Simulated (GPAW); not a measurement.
# A GW chain in GPAW: Sr2HN (R-3m), part 2 of 2

How does a plane-wave GW calculation on Sr2HN (R-3m) run from the first input to the gap?

GPAW 26.7.0; LDA and many-body steps on it, plane waves. Known limits of the many-body steps: not at the basis limit; no spin-orbit coupling.

So far. Step 3 (Bands along the symmetry lines): The gap is 1.708 eV, −0.006 eV from the run before at this level. Step 4 (Empty states on the mesh, 4×4×4 mesh, 277 bands): On this mesh the gap is 1.713 eV.

## 5. Screening and self-energy, 4×4×4 mesh, 124 bands, screening to 78 eV

Now the one-shot GW correction: screening in the RPA, then the self-energy of the levels asked for.

This step: G0W0 on LDA, plane waves, PAW.

Input file run.py:

```python
import json
import numpy as np
from gpaw.mpi import world
from gpaw.response.g0w0 import G0W0

gw = G0W0('full.gpw',
    filename='gw',
    kpts=[0, 6],
    bands=(11, 15),
    ecut=78,
    nbands=124,
    integrate_gamma='WS',
    ppa=True)
gw.calculate()
res = {mode: {k: v for k, v in r.items() if k != 'sigma_eskwn'}
       for mode, r in gw.all_results.items()}

if world.rank == 0:
    with open('result.json', 'w') as f:
        json.dump(res, f, default=lambda x: x.tolist())
```

On the command line:

```bash
> mpirun -n 4 gpaw python run.py
```

Numbers of over 12 decimals in the logs are rounded to 6 here.

Log:

```text
Using integrator: PointIntegrator
FrequencyGridDescriptor(from 0.000+0.000j to 0.000+27.211j eV, 2 points)
Nonperiodic BCs:  [False False False]
Using integrator: PointIntegrator
FrequencyGridDescriptor(from 0.000+0.000j to 0.000+27.211j eV, 2 points)
Nonperiodic BCs:  [False False False]
  ___  _ _ _
 |   || | | |
 | | || | | |
 |__ ||_____|
 |___|

BZ k-points: Symmetries present (total): 12

  [... matrices ...]
64 k-points: 4 x 4 x 4 Monkhorst-Pack grid + [1/8,1/8,1/8]
13 k-points in the irreducible part of the Brillouin zone
       k-points in crystal coordinates                weights
   0:     0.00000000    0.00000000    0.00000000          1/64
   1:     0.25000000    0.00000000   -0.25000000          6/64
   2:     0.25000000    0.00000000    0.00000000          6/64
   3:     0.25000000    0.25000000   -0.25000000          6/64
   4:     0.25000000    0.25000000    0.00000000          6/64
   5:     0.25000000    0.25000000    0.25000000          2/64
   6:     0.50000000    0.00000000    0.00000000          3/64
   7:     0.50000000    0.25000000   -0.25000000          6/64
   8:     0.50000000    0.25000000    0.00000000         12/64
   9:     0.50000000    0.25000000    0.25000000          6/64
          ...
  12:     0.50000000    0.50000000    0.50000000          1/64

Distributing spins, k-points and bands (1 x 2 x 4) over 4 processes
Number of blocks: 1

Quasi particle states:
k-points (IBZ indices): [0, 6]
Band range: (11, 15)
  [... matrices ...]
Computational parameters:
Plane wave cut-off: 78 eV
Number of bands: 124
Coulomb cutoff: None
Broadening: 0.1 eV

fxc modes: GW
Kernel: RPA
Using Godby-Needs plasmon-pole approximation:
  Fitting energy: i*E0, E0 = 1.000 Hartree
Summing all q:

Calculating screened Coulomb potential
No Coulomb truncation
FrequencyGridDescriptor(from 0.000+0.000j to 0.000+27.211j eV, 2 points)
Removing empty qpoint cache files...

Calculating chi0 body with:
    Ground state adapter containing:
    Number of spins: 1
    Number of kpoints: 64
    Number of irreducible kpoints: 13
    Number of completely occupied states: 13
    Number of partially occupied states: 13
    Occupied states memory: 12.6953125 M / cpu

    Linear response parametrization:
    q_c: [0.0, 0.0, 0.0]
    Number of frequency points: 2
    Planewave cutoff: 78.0
    Number of bands: 124
    Number of planewaves: 129
    Broadening (eta): 1e-06
    comm.size: 4
    kncomm.size: 4
    blockcomm.size: 1

    Memory estimate of potentially large arrays:
        chi0_wGG: 0.507843 M / cpu
Integrating chi0 body.

Symmetries of q_c:
    Direct symmetries (Uq -> q): 12
    Indirect symmetries (TUq -> q): 0
In total 12 allowed symmetries.

  [... matrices ...]
13 groups of equivalent kpoints. 79.6875% reduction.

Integral kind: response function
Integrating chi0 head and wings.

Symmetries of q_c:
    Direct symmetries (Uq -> q): 12
    Indirect symmetries (TUq -> q): 0
In total 12 allowed symmetries.

  [... matrices ...]
13 groups of equivalent kpoints. 79.6875% reduction.

Integral kind: response function wings

Calculating chi0 body with:
    Ground state adapter containing:
    Number of spins: 1
    Number of kpoints: 64
    Number of irreducible kpoints: 13
    Number of completely occupied states: 13
    Number of partially occupied states: 13
    Occupied states memory: 12.6953125 M / cpu

    Linear response parametrization:
[... the further q-points ...]

Results:
f:      Occupation numbers
eps:     KS-eigenvalues [eV]
vxc:     KS vxc [eV]
exx:     Exact exchange [eV]
sigma:   Self-energies [eV]
dsigma:  Self-energy derivatives
Z:       Renormalization factors
qp:      QP-energies [eV]

k-point 0 (0): (0.000, 0.000, 0.000)                GW
band       f     eps     vxc     exx   sigma  dsigma       Z      qp
                                                                   GW
  11   1.000   4.168 -15.707 -18.784   2.990  -0.310   0.763   4.102
  12   1.000   4.168 -15.707 -18.784   2.990  -0.310   0.763   4.102
  13   0.000   8.673 -13.560  -8.679  -3.556  -0.275   0.784   9.713
  14   0.000   8.945 -11.569  -6.205  -4.169  -0.235   0.810   9.912

k-point 1 (6): (0.500, 0.000, 0.000)                GW
band       f     eps     vxc     exx   sigma  dsigma       Z      qp
                                                                   GW
  11   1.000   4.295 -15.820 -18.918   2.889  -0.306   0.766   4.135
  12   1.000   4.372 -16.227 -19.382   3.073  -0.310   0.763   4.310
  13   0.000   6.086  -9.339  -4.927  -3.633  -0.217   0.822   6.726
  14   0.000   7.167 -10.767  -5.774  -3.904  -0.222   0.818   8.057
```

The job ended after 3 min (4 MPI ranks of Arm Neoverse V2, shared host; peak memory 2.2 GiB; 12 min of CPU time).

This step gave:

| Quantity | Value |
| --- | --- |
| G0W0 gap on the points computed | 2.416 eV |
| least direct G0W0 gap on the computed points | 2.416 eV |
| Z at the valence top | 0.7634 |
| Z at the conduction bottom | 0.8218 |
| starting gap on the mesh | 1.713 eV |
| k of the valence top | 0.5, 0, 0 |
| k of the conduction bottom | 0.5, 0, 0 |

The gap on the mesh goes from 1.71 eV to 2.42 eV, a correction of +0.70 eV.

Limits: finite bands, cutoff and mesh; no spin-orbit coupling. v1 is the top filled band, c1 the lowest empty one. Levels before and after the correction, in eV, zero at the valence-band top of each column:

|  | conduction bottom | valence top |
| --- | --- | --- |
| Kohn-Sham | 1.71 | 0.00 |
| G0W0 | 2.42 | 0.00 |

|  | level | energy (eV) |
| --- | --- | --- |
| Kohn-Sham | (0.5 0 0) v2 | -0.078 |
| Kohn-Sham | (0.5 0 0) v1 | 0.000 |
| Kohn-Sham | (0.5 0 0) c1 | 1.714 |
| Kohn-Sham | (0.5 0 0) c2 | 2.794 |
| G0W0 | (0.5 0 0) v2 | -0.175 |
| G0W0 | (0.5 0 0) v1 | 0.000 |
| G0W0 | (0.5 0 0) c1 | 2.416 |
| G0W0 | (0.5 0 0) c2 | 3.746 |

## 6. Where the time went

Times are wall times on 4 MPI ranks of Arm Neoverse V2, shared host, good to a factor of about two.

| step | time | share | memory (GiB) |
| --- | --- | --- | --- |
| ground state | 37 s | 11 % | 0.96 |
| bands along the symmetry lines | 42 s | 12 % | 1.0 |
| empty states on the mesh | 85 s | 25 % | 3.2 |
| screening and self-energy | 3 min | 52 % | 2.2 |

## 7. What came out

| Item | Value |
| --- | --- |
| LDA gap | 1.71 eV, indirect (only 6 meV under the direct gap) |
| G0W0 gap on the mesh | 2.42 eV |
| GW settings | 4×4×4 mesh, 124 bands, screening to 78 eV, Godby-Needs plasmon pole |
| known limits | not at the basis limit; no spin-orbit coupling |

G0W0 moves the gap on the mesh from 1.71 eV to 2.42 eV (+0.70 eV), with Z of 0.76 and 0.82 at the edges. Only 2 of the mesh's irreducible points were corrected, so a valley elsewhere could overtake. The dearest step here is «screening and self-energy». Bands and cutoff are finite, so the gap is not at the basis limit. The miss can reach some tenths of an eV and take either sign; the mesh is an error of its own. These stock PAW sets were not made for GW. In the G0W0 run levels were corrected at 2 k points alone, so a gap called «on the mesh» is the least over those, and an edge elsewhere would be missed. The many-body steps are scalar-relativistic: spin-orbit coupling is not in them.

[Paths, hosts, dates, memory and timing lines, banners, echoed tables and standing remarks are left out of the program output.]

[Logs are printed without paths, hosts, clocks, repeated set-up lines and the standing remarks that a program may print on its own settings, such as how far it seeks lower states.]

[Runs of the session that timed out or met a known fault of the program may be left out.]

[Hosts, paths, dates, database ids (printed as entryN), source tags and the programs' standing remarks are cut or masked in the printed files.]
